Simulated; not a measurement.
# TiSeS (model structure): convergence and level of theory in optics

Settings are changed, step by step, from a base run on TiSeS (model structure). The cell was made here by substitution or stacking, whether or not such a phase is known.

Main program and level: unnamed code; DFT, PBE, plane-wave PAW, default files, scalar-relativistic, independent-particle optical response without local fields.

### 1. The starting structure

The cell holds 3 atoms: 1 Se, 1 Ti and 1 S. Its edges and angles: a = 3.955 Å, b = 3.955 Å, c = 30.186 Å, α = 90.0°, β = 90.0°, γ = 120.0°. All Sn replaced by Ti in a single layer of SnSeS. Vacuum lies along c. The height across the vacuum is the one that the program set for its solve, not the one typed.

As a file:

```cif
data_structure
_symmetry_space_group_name_H-M 'P 1'
_symmetry_Int_Tables_number 1
_cell_length_a 3.9554
_cell_length_b 3.9554
_cell_length_c 30.1856
_cell_angle_alpha 90.000
_cell_angle_beta 90.000
_cell_angle_gamma 120.000
_cell_volume 409.00
loop_
_atom_site_label
_atom_site_type_symbol
_atom_site_fract_x
_atom_site_fract_y
_atom_site_fract_z
_atom_site_occupancy
Se1 Se 0.00000 0.00000 0.36819 1
Ti2 Ti 0.33333 0.66667 0.31276 1
S3 S 0.66667 0.33333 0.26242 1
```

### 2. Relaxation

Spectra hang on bond lengths, so the cell is first brought to its minimum.

This step: DFT, PBE, plane-wave PAW, default files, scalar-relativistic, relaxation.

input.yaml reads:

```yaml
crystal:
  lattice:
    - [3.955444, 0.0, 0.0]
    - [-1.97772201, 3.42551499, 0.0]
    - [0.0, 0.0, 19.0352208]
  atoms:
    - { symbol: Se, position: [0.0, 0.0, 0.58386608] }
    - { symbol: Ti, position: [0.33333333, 0.66666667, 0.49596663] }
    - { symbol: S, position: [0.66666667, 0.33333333, 0.41613392] }
  periodic: [true, true, false]
kpoints:
  mp_grid: { grid: [8, 8, 1] }
scf:
  occupations: { method: fermi_dirac, width: 0.05 }
hamiltonian:
  xc: pbe
  pseudopotentials: { kind: paw }
output:
  forces: true
  stress: true
relax:
  f_tol: 0.02
  max_steps: 50
  cell: {}
```

Launch:

```console
> dft run input.yaml --threads 4 --pin off --max-ram 8192MiB --backend cpu --events-out ev --progress --plain --runs-dir out
```

Numbers of over 12 decimals in the logs are rounded to 6 here.

Output:

```text
[...]
F+E_penalty+E_count = -8874.46868233 eV   max|allowed force component| = 1.720e-3 eV/Å   (the final SCF, on the basis selected at the relaxed cell)
  cell:  # Å, volume = 315.1682 Å³
    - [3.472208, 5.06815436329435e-9, 0]
    - [-1.736104, 3.007020, 0]
    - [0, 0, 30.185637]
  atoms:
    - { symbol: Se, position: [-1.3171711532813482e-18, -1.7992892574066443e-18, 0.365232] }
    - { symbol: Ti, position: [0.333333, 0.666667, 0.311268] }
    - { symbol: S, position: [0.666667, 0.333333, 0.266864] }
[key lines of the parts left out:]
SCF converged after 8 iterations
Free energy (F): -8874.468682 eV
Fermi energy:    -5.447970 eV
P = ½ c Tr σ = -0.0137 N/m
```

It took 28 s on 4 threads of Intel Xeon Platinum 8488C (Sapphire Rapids), shared host; peak memory 0.76 GiB; 77 s of CPU time.

With the open boundary the program solves in a cell lengthened to 30.2 Å along the normal; volumes below are of that cell.

The steps of the relaxation:

```csv
step,energy less that of the first step (eV),largest force component (eV/Å),volume (Å³)
1,0.0000,2.2953,409.00
2,-0.7672,1.0759,397.92
3,-1.2744,0.7962,359.63
4,-1.4728,0.7635,331.36
5,-1.5281,0.3478,308.94
6,-1.5410,0.0485,316.42
7,-1.5414,0.0014,315.17
8*,-1.5401,0.0017,315.17
```

Relaxation steps marked * repeat the geometry before them on a plane-wave basis chosen anew for their cell, so energy and pressure can jump there.

Forces are held to the 6 operations that the run works with; a distortion that breaks them can't arise in this run.

```csv
cell as run,before,after,change
a (Å),3.955,3.472,-12.2 %
b (Å),3.955,3.472,-12.2 %
```

The atoms that moved most (Å, along periodic axes as changes of fractional coordinates times the final cell, across vacuum about the mean position):

```csv
atom,dx,dy,dz,length
S3,0.000,0.000,0.134,0.134
Se1,0.000,0.000,-0.089,0.089
Ti2,0.000,0.000,-0.045,0.045
```

Final coordinates:

```
Se Ti S
1.0
     3.47221    0.00000    0.00000
    -1.73610    3.00702    0.00000
     0.00000    0.00000   30.18564
Se Ti S
1 1 1
Direct
  0.00000 0.00000 0.36523
  0.33333 0.66667 0.31127
  0.66667 0.33333 0.26686
```

The relaxation ends with a largest force component of 0.0017 eV/Å.

### 3. Spectrum

The spectrum is a sum over vertical transitions between filled and empty bands at the fixed density, so many empty bands are needed.

This step: DFT, PBE, plane-wave PAW, default files, scalar-relativistic, independent-particle optical response without local fields.

input.yaml reads:

```yaml
crystal:
  lattice:
    - [3.472207696, 5.1e-09, 0.0]
    - [-1.7361038524, 3.0070200694, 0.0]
    - [0.0, 0.0, 30.1856374017]
  atoms:
    - { symbol: Se, position: [0.0, 0.0, 0.3652322168] }
    - { symbol: Ti, position: [0.3333333333, 0.6666666667, 0.3112680934] }
    - { symbol: S, position: [0.6666666667, 0.3333333333, 0.2668640698] }
  periodic: [true, true, false]
kpoints:
  mp_grid: { grid: [12, 12, 1] }
scf:
  occupations: { method: fermi_dirac, width: 0.05 }
hamiltonian:
  xc: pbe
  pseudopotentials: { kind: paw }
output:
  optics:
    e_range: [0, 12]
    de: 0.05
    sigma: 0.05
    drude_damping: 0.03
    nscf_kmesh: { grid: [21, 21, 1] }
    bands: { spectra_wanted_up_to: 12 }
```

Output:

```text
[...]
Crystal: 3 atoms, lattice volume = 315.168 Å³
Basis set: ecut = 420 eV, 6155 PW (Γ)
Bands: 21, of which v1, the nominal top of the filled ones, is band 17 counted from 1 (16 counted from 0)
[...]
k-points: 19 of 144 (time reversal used)
[...]
SCF 1 converged in 12 iterations: F = -8874.468008 eV  dr2 = 1.46e-12
[...]
SCF converged after 12 iterations
Free energy (F): -8874.468008 eV
[...]
Fermi energy:    -5.464891 eV
[...]
(head of the table of spectra)
# intraband_term = drude
# n_periodic_directions = 2
# eps1_interband_at_0(xx yy zz xy xz yz) = 16.851854 16.851854 2.561340 0.000000 0.000000 -0.000000
# eps1_interband_at_0_completed(xx yy zz) = 16.861455 16.861455 2.570831
# k_sum = mesh_cells
# eps2_relative_error = 0.0021
# drude_weight_relative_error = 0.0070
# eps1_interband_at_0_relative_error = 0.0048
# f_sum_interband_n_eff(xx yy zz) = 17.742669 17.742669 18.003057
# f_sum_interband_n_eff_momentum_only(xx yy zz) = 17.453240 17.453240 17.737251
# fermi_ev = -5.437300
# fermi_mp_grid = 21 21 1
# fermi_mp_shift = 0 0 0
# occupation_method = fermi_dirac
# smearing_width_ev = 5e-2
# drude_damping_ev = 3e-2
# drude_plasma_energy_squared_ev2(xx yy zz xy xz yz) = 1.071876 1.071876 0.000000 0.000000 0.000000 0.000000
# drude_plasma_energy_ev(xx yy zz) = 1.035314 1.035314 0.000000
# f_sum_intraband_n_eff(xx yy zz) = 0.245003 0.245003 0.000000
# f_sum_n_eff(xx yy zz) = 17.987672 17.987672 18.003057 of n_electrons = 34.000000
```

Wall time 74 s (4 threads); peak memory 2 GiB; 4.7 min of CPU time.

Read-outs, printed or worked out from the files:

- strongest absorbance peak: 1.260 eV
- peak absorbance: 22.25 %
- bands summed: 62
- spectra valid up to: 18.41 eV
- program's estimate of the k-sum error in Im epsilon: 0.21 %
- electrons in the f-sum: 17.99

The absorbance of the free sheet, E ∥ x or y has structure finer than the step of the table below, so its rows give means over 0.25 eV, whole bins alone (the curve runs from 0.3 to 12 eV). Peaks (eV: height): 1.250: 22.1, 3.350: 10.6, 3.850: 17.9, 4.350: 14.8, 5.500: 13.1, 7.600: 8.77, 10.100: 17.0.

Table of absorbance of the free sheet, E ∥ x or y by photon energy; means over each step:

photon energy (eV), absorbance of the free sheet, E ∥ x or y (%) and a bar:
```
     0.50        1.3 
     0.75        4.2 ######
     1.00        6.0 #########
     1.25       16.3 ##############################
     1.50        8.3 ##############
     1.75        4.4 ######
     2.00        3.5 ####
     2.25        4.1 #####
     2.50        6.4 ##########
     2.75        6.1 ##########
     3.00        5.8 #########
     3.25        7.6 ############
     3.50        8.0 #############
     3.75       13.1 #######################
     4.00       13.5 ########################
     4.25       13.1 ########################
     4.50       12.9 #######################
     4.75       12.6 #######################
     5.00        9.4 ################
     5.25        6.5 ##########
     5.50       10.0 #################
     5.75        6.6 ###########
     6.00        5.5 ########
     6.25        4.4 ######
     6.50        4.4 ######
     6.75        2.7 ###
     7.00        3.3 ####
     7.25        4.3 ######
     7.50        6.7 ###########
     7.75        7.4 ############
     8.00        5.9 #########
     8.25        6.2 ##########
     8.50        7.4 ############
     8.75       11.2 ####################
     9.00       10.7 ###################
     9.25       11.3 ####################
     9.50       11.4 ####################
     9.75       11.2 ####################
    10.00       14.0 #########################
    10.25       13.9 #########################
    10.50       13.2 ########################
    10.75       11.5 ####################
    11.00       10.9 ###################
    11.25        9.7 #################
    11.50       10.1 ##################
    11.75        8.8 ###############
```

### 4. Sum at the mesh points, 20×20×1

How good is the plain sum over mesh points?

input.yaml, as its differences from that of step 3:

```diff
@@ -23,3 +23,4 @@
     drude_damping: 0.03
-    nscf_kmesh: { grid: [21, 21, 1] }
+    nscf_kmesh: { grid: [20, 20, 1] }
+    kdotp_interpolation: "off"
     bands: { spectra_wanted_up_to: 12 }
```

Output:

```text
[...]
Crystal: 3 atoms, lattice volume = 315.168 Å³
Basis set: ecut = 420 eV, 6155 PW (Γ)
Bands: 21, of which v1, the nominal top of the filled ones, is band 17 counted from 1 (16 counted from 0)
[...]
k-points: 19 of 144 (time reversal used)
[...]
SCF 1 converged in 12 iterations: F = -8874.468008 eV  dr2 = 1.46e-12
[...]
SCF converged after 12 iterations
Free energy (F): -8874.468008 eV
[...]
Fermi energy:    -5.464891 eV
[...]
(head of the table of spectra)
# intraband_term = drude
# n_periodic_directions = 2
[...]
# eps1_interband_at_0_completed(xx yy zz) = 14.912988 14.912988 2.571365
# k_sum = mesh_points (output.optics.kdotp_interpolation: off)
# f_sum_interband_n_eff(xx yy zz) = 17.741320 17.741320 18.002097
# f_sum_interband_n_eff_momentum_only(xx yy zz) = 17.455758 17.455758 17.735750
# fermi_ev = -5.438544
# fermi_mp_grid = 20 20 1
# fermi_mp_shift = 0 0 0
# occupation_method = fermi_dirac
# smearing_width_ev = 5e-2
# intraband_participation_number = 9.811010 of 400 mesh points
# intraband_mesh_spread = 1.249978
# drude_damping_ev = 3e-2
[...]
# drude_plasma_energy_ev(xx yy zz) = 1.105230 1.105230 0.000000
# intraband_mesh_error_estimate(xx yy zz lowest highest) = +0.015041 +0.015041 none +0.015041 +0.015041
# f_sum_intraband_n_eff(xx yy zz) = 0.279211 0.279211 0.000000
# f_sum_n_eff(xx yy zz) = 18.020531 18.020531 18.002097 of n_electrons = 34.000000
```

Run time: 37 s. Hardware: 4 threads; peak memory 1.3 GiB; 2.3 min of CPU time.

Numbers from this step:

```
spectra valid up to    : 18.53 eV
electrons in the f-sum : 18.02
```

The sum runs over mesh points 0.10 Å⁻¹ apart with no interpolation, so peaks are partly noise of the mesh, and the Drude plasma energy, a sum over the Fermi surface, isn't converged.

The absorbance of the free sheet has structure finer than the step of the table below, so its rows give means over 0.25 eV, whole bins alone (the curve runs from 0.3 to 12 eV). Peaks (eV: height): base run 1.250: 22.1, 3.350: 10.6, 3.850: 17.9, 4.350: 14.8, 5.500: 13.1, 7.600: 8.77, 10.100: 17.0; sum at the mesh points, 20×20×1 1.200: 19.7, 1.500: 20.7, 3.850: 18.9, 4.450: 16.7, 4.800: 16.3, 8.600: 15.3, 10.150: 17.4.

The runs together. The absorbance of the free sheet by photon energy; means over each step:

```csv
photon energy (eV),base run (%),"sum at the mesh points, 20×20×1 (%)"
0.50,1.34,1.69
0.75,4.24,4.37
1.00,6.02,5.16
1.25,16.3,14.2
1.50,8.33,11.5
1.75,4.44,2.21
2.00,3.50,4.40
2.25,4.08,3.76
2.50,6.41,5.85
2.75,6.11,6.71
3.00,5.82,5.68
3.25,7.57,7.61
3.50,8.03,8.16
3.75,13.1,12.9
4.00,13.5,13.5
4.25,13.1,12.4
4.50,12.9,13.9
4.75,12.6,12.3
5.00,9.36,9.02
5.25,6.53,6.62
5.50,9.96,9.96
5.75,6.59,6.62
6.00,5.47,5.40
6.25,4.39,4.42
6.50,4.39,4.38
6.75,2.71,2.76
7.00,3.29,3.38
7.25,4.35,4.22
7.50,6.72,6.81
7.75,7.44,7.35
8.00,5.90,5.87
8.25,6.16,5.94
8.50,7.44,8.19
8.75,11.2,10.2
9.00,10.7,11.7
9.25,11.3,9.55
9.50,11.4,12.8
9.75,11.2,10.7
10.00,14.0,13.9
10.25,13.9,13.9
10.50,13.2,13.6
10.75,11.5,10.8
11.00,10.9,11.5
11.25,9.65,9.72
11.50,10.1,9.85
11.75,8.85,8.67
```

### 5. One more variant

In this try the input is made faulty on purpose, to show what that does.

input.yaml, as its differences from that of step 4:

```diff
@@ -14,2 +14,3 @@
   occupations: { method: fermi_dirac, width: 0.05 }
+  max_iter: 60
 hamiltonian:
@@ -23,4 +24,5 @@
     drude_damping: 0.03
-    nscf_kmesh: { grid: [20, 20, 1] }
-    kdotp_interpolation: "off"
+    nscf_kmesh: { grid: [21, 21, 1] }
     bands: { spectra_wanted_up_to: 12 }
+basis:
+  ecutwfc: 60
```

Output:

```text
Warning: basis.ecutwfc = 60 eV is below the records' recommended 420 eV, and the density's cutoff is lower with it unless basis.ecutrho_ratio is high enough to keep the records' density cutoff: compare with a run at a higher cutoff
Warning: basis.ecutrho_ratio 4 (ecutrho = 240 eV, dense FFT grid 9×9×80): the grid does not resolve the core-correction charge of S (measure 4.95 e/Å^2.5), Se (2.19), Ti (1.27); warned from 0.08. The energy and each atom's force then go with where the atoms sit on the grid: [figures from the program's tests cut] If this deck is also warned that a cutoff or its ratio is below what is recommended, mend that before anyt [...]
[...]
Crystal: 3 atoms, lattice volume = 315.168 Å³
Basis set: ecut = 60 eV, 327 PW (Γ)
Bands: 21, of which v1, the nominal top of the filled ones, is band 17 counted from 1 (16 counted from 0)
Symmetry: 6 space group operations
[...]
k-points: 19 of 144 (time reversal used)
[...]
SCF iter   1: F=—  HF=-8290.848270 eV  |F-HF|=—  |Δ(HF+E_count)|=         —  Δρ=4.94e-1  dr2=5.35e2  ethr=1.77e-3  ⟨swp⟩=9.3  Hψ=2722  notcnv=0
[...]
SCF iter  12: F=-7719.676214 eV  HF=-7719.676214 eV  |F-HF|=4.55e-11  |Δ(HF+E_count)|=  1.11e-10  Δρ=1.24e-8  dr2=8.58e-13  ethr=1.00e-12  ⟨swp⟩=23.5  Hψ=5100  notcnv=0
SCF 1 converged in 12 iterations: F = -7719.676214 eV  dr2 = 8.58e-13
[...]
NSCF: frozen V_eff on 48 k-points
[...]
output.optics: what the bands over the 34 summed would add to eps1, eps2 and the energy-loss function is held between a lower and an upper bound (3 Lanczos steps). eps1, eps2 and their loss function (loss_summed_bands) are given on every row as the summed bands alone make them. Along an axis, on a row where the two bounds hold the loss function to about 1 % of the greater of itself and 0.5 % of |1/eps|, its cell (loss_completed) is given, with the completed eps1 and eps2 that it is formed of (a cell that is left empty reads nan in the table and null in the record). The two bounds hold it so along every axis on all 241 rows up to 12.000 eV. [rest of the remark cut]
SCF converged after 12 iterations
Free energy (F): -7719.676214 eV
[...]
Internal energy: -7719.676214 eV  (E = F + TS)
E sigma→0 (E₀):  -7719.676214 eV
Fermi energy:    -34.966106 eV
[...]
--- Band table (eV; the first three rows and the last of 19) ---
  k-point 0: bands = [... 13 lower, -45.6507, -38.5467, -37.0727, -37.0727, -32.5606, -31.1652, -31.1652, -30.6479]
  k-point 1: bands = [... 13 lower, -45.4055, -38.2588, -37.2545, -37.0304, -32.1501, -31.2813, -30.9953, -30.3357]
  k-point 2: bands = [... 13 lower, -45.2206, -38.1028, -37.5872, -36.8842, -32.6301, -31.2676, -30.7573, -30.1563]
  k-point 18: bands = [... 13 lower, -46.5445, -39.0017, -38.8811, -36.2575, -33.0022, -32.2879, -31.1936, -29.9964]
```

The job ended after 7.6 s (4 threads; peak memory 0.68 GiB).

The run finished. A setting was moved off its sound value on purpose, so it serves as a test and not as the result.

The fault put into the input: a cutoff far too low (basis = {"ecutwfc": 60}).

The cure is to go back to the base run's input.

The strongest peak, at 1.26 eV before, now lies at 6.24 eV, in 10 % of the base run's time.

The absorbance of the free sheet has structure finer than the step of the table below, so its rows give means over 0.25 eV, whole bins alone (the curve runs from 0.3 to 12 eV). Peaks (eV: height): sound run 1.250: 22.1, 3.350: 10.6, 3.850: 17.9, 4.350: 14.8, 5.500: 13.1, 7.600: 8.77, 10.100: 17.0; this run 3.500: 14.3, 5.150: 12.2, 5.550: 14.5, 5.950: 14.4, 6.250: 16.7, 7.450: 8.60, 8.250: 10.4.

The runs together. Table of absorbance of the free sheet by photon energy; means over each step:

```csv
photon energy (eV),sound run (%),this run (%)
0.50,1.34,0
0.75,4.24,0
1.00,6.02,0
1.25,16.3,0
1.50,8.33,0
1.75,4.44,0
2.00,3.50,0
2.25,4.08,0
2.50,6.41,0
2.75,6.11,0
3.00,5.82,6.0e-4
3.25,7.57,2.58
3.50,8.03,11.2
3.75,13.1,7.88
4.00,13.5,5.72
4.25,13.1,6.53
4.50,12.9,6.20
4.75,12.6,6.90
5.00,9.36,9.37
5.25,6.53,10.9
5.50,9.96,12.4
5.75,6.59,11.5
6.00,5.47,13.1
6.25,4.39,14.9
6.50,4.39,10.0
6.75,2.71,8.78
7.00,3.29,6.55
7.25,4.35,7.19
7.50,6.72,7.92
7.75,7.44,5.90
8.00,5.90,5.45
8.25,6.16,9.14
8.50,7.44,8.23
8.75,11.2,7.25
9.00,10.7,5.67
9.25,11.3,4.71
9.50,11.4,5.75
9.75,11.2,4.48
10.00,14.0,3.56
10.25,13.9,3.22
10.50,13.2,3.62
10.75,11.5,6.24
11.00,10.9,4.16
11.25,9.65,3.39
11.50,10.1,5.09
11.75,8.85,4.69
```

### 6. Uniaxial strain, x +4.0 %

Deforming the cell changes overlaps and with them gaps and oscillator strengths.

input.yaml, as its differences from that of step 5:

```diff
@@ -2,4 +2,4 @@
   lattice:
-    - [3.472207696, 5.1e-09, 0.0]
-    - [-1.7361038524, 3.0070200694, 0.0]
+    - [3.6110960039, 5.1e-09, 0.0]
+    - [-1.8055480065, 3.0070200694, 0.0]
     - [0.0, 0.0, 30.1856374017]
@@ -14,3 +14,2 @@
   occupations: { method: fermi_dirac, width: 0.05 }
-  max_iter: 60
 hamiltonian:
@@ -24,5 +23,3 @@
     drude_damping: 0.03
-    nscf_kmesh: { grid: [21, 21, 1] }
+    nscf_kmesh: { grid: [20, 20, 1] }
     bands: { spectra_wanted_up_to: 12 }
-basis:
-  ecutwfc: 60
```

Output:

```text
[...]
Crystal: 3 atoms, lattice volume = 327.775 Å³
Basis set: ecut = 420 eV, 6341 PW (Γ)
Bands: 21, of which v1, the nominal top of the filled ones, is band 17 counted from 1 (16 counted from 0)
[...]
k-points: 43 of 144 (time reversal used)
[...]
SCF 1 converged in 12 iterations: F = -8874.425997 eV  dr2 = 1.67e-12
[...]
SCF converged after 12 iterations
Free energy (F): -8874.425997 eV
[...]
Fermi energy:    -5.513496 eV
[...]
(head of the table of spectra)
# intraband_term = drude
# n_periodic_directions = 2
[...]
# eps1_interband_at_0_completed(xx yy zz) = 7.781744 12.508729 2.547961
# k_sum = mesh_cells
# eps2_relative_error = 0.0014
# drude_weight_relative_error = 0.0135
# eps1_interband_at_0_relative_error = 0.0037
# f_sum_interband_n_eff(xx yy zz) = 17.803600 17.803057 17.977110
# f_sum_interband_n_eff_momentum_only(xx yy zz) = 17.542273 17.525850 17.723277
# fermi_ev = -5.507603
# fermi_mp_grid = 20 20 1
# fermi_mp_shift = 0 0 0
# occupation_method = fermi_dirac
# smearing_width_ev = 5e-2
# drude_damping_ev = 3e-2
[...]
# drude_plasma_energy_ev(xx yy zz) = 0.789237 0.842348 0.000000
# f_sum_intraband_n_eff(xx yy zz) = 0.148073 0.168672 0.000000
# f_sum_n_eff(xx yy zz) = 17.951673 17.971730 17.977110 of n_electrons = 34.000000
```

Elapsed: 2.3 min, on 4 threads; peak memory 3.1 GiB.

Read-outs, printed or worked out from the files:

- strongest absorbance peak: 3.611 eV
- peak absorbance: 17.58 %
- bands summed: 63
- spectra valid up to: 17.84 eV
- program's estimate of the k-sum error in Im epsilon: 0.14 %
- electrons in the f-sum: 17.95

The atoms keep their fractional positions in the strained cell; they aren't relaxed. Bands touch or overlap by little at this level, so the carriers are few and their weight hangs on smearing, mesh and functional.

The strongest peak, at 1.26 eV before, now lies at 3.61 eV (another peak of like height takes the lead), at 1.9 times the base run's time.

(Continued in part 2 of 2.)

[Logs are printed without paths, hosts, clocks, repeated set-up lines and the standing remarks that a program may print on its own settings, such as how far it seeks lower states.]

[Hosts, paths, dates, database ids (printed as entryN), source tags and the programs' standing remarks are cut or masked in the printed files.]
